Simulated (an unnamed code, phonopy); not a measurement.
## KI: B_T against temperature, fitted and tested on a withheld row

System: KI, 1 K and 1 I in the cell, space group Fm-3m. Cell as run: a = 4.821, b = 4.821, c = 4.821 Å, angles 60.0, 60.0, 60.0°, 2 atoms. From the study “KI (Fm-3m): thermal expansion from first principles”.

Method: DFT LDA, scalar-relativistic, plane waves, PAW (unnamed code).

Phonopy-qha, vinet fit of F(V) at each temperature.

Computed values, one withheld:

```
temperature (K)  B_T (GPa)
             75      15.27
            100      15.05
            125      14.82
            150      14.59
            175      14.36
            200      14.12
            225      13.87
            250      13.62
            275      13.37
            300      13.12
            325      12.86
            350      12.59
            375          ?
            400      12.06
            425      11.78
            450      11.50
            475      11.22
```

Fit the rows given and predict the B_T at temperature = 375 K.

**Law.** Once most modes are excited, both the growth of the volume and the vibrations' own part of the curvature go almost in proportion to T, so B_T is close to a straight line. Only rows from 300 K up are used. In symbols, B_T = c0 + c1 τ, τ = T/100 K, with B_T in GPa.

**Fit.** Least squares on 7 rows: the means are 3.89286 for τ and 12.1614 for the value; the sums about the means are Sxx = 2.60714 and Sxy = -2.82893. So c1 = Sxy/Sxx = -1.0851 and c0 = 12.1614 − c1 × 3.89286 = 16.3854.

```
temperature (K)     τ  computed     fit  computed − fit
            300     3     13.12  13.130          -0.010
            325  3.25     12.86  12.859           0.001
            350   3.5     12.59  12.588           0.002
            400     4     12.06  12.045           0.015
            425  4.25     11.78  11.774           0.006
            450   4.5     11.50  11.502          -0.002
            475  4.75     11.22  11.231          -0.011
```

The modulus falls by 1.09 GPa for each 100 K, 8.3 % of its value at 300 K.

**Prediction.** At temperature = 375 K, τ = 3.75, so the law predicts 12.316 GPa. The computed value is 12.33 GPa, 0.014 above the prediction (0.1 % of it). The row lies between fitted rows, so this is an interpolation. The miss is 1.6 times the rms residual of the fit, 0.008.

Wall times in the study that this comes from, which may hold more runs than are used here (unnamed code, LDA, KI, 2 atoms), all on 8 threads of Arm Neoverse V1, shared host:

| run | k-mesh | cutoff | q-mesh | runs | wall time |
| --- | --- | --- | --- | --- | --- |
| SCF | 4×4×4 | 420 eV | – | 1 | 0.38 s |
| cell relaxation | 6×6×6 | 420 eV | – | 2 | 0.81 to 1.9 s each |
| cell relaxation | 8×8×8 | 420 eV | – | 1 | 1.9 s |
| DFPT phonons and thermal expansion | 8×8×8 | 487.2 eV | 1×1×1 | 1 | 54 s |
| DFPT phonons and thermal expansion | 8×8×8 | 487.2 eV | 4×4×4 | 1 | 12 min |

[Logs are printed without paths, hosts, clocks, repeated set-up lines and the standing remarks that a program may print on its own settings, such as how far it seeks lower states.]

[Hosts, paths, dates, database ids (printed as entryN), source tags and the programs' standing remarks are cut or masked in the printed files.]

[A step with changed settings may run another functional than the one named; its input shows which.]

[Pressures of single members of a volume series are the stress at the run's cutoff; with an incomplete basis they can lie off −dE/dV of the same runs, and they are not shown converged.]
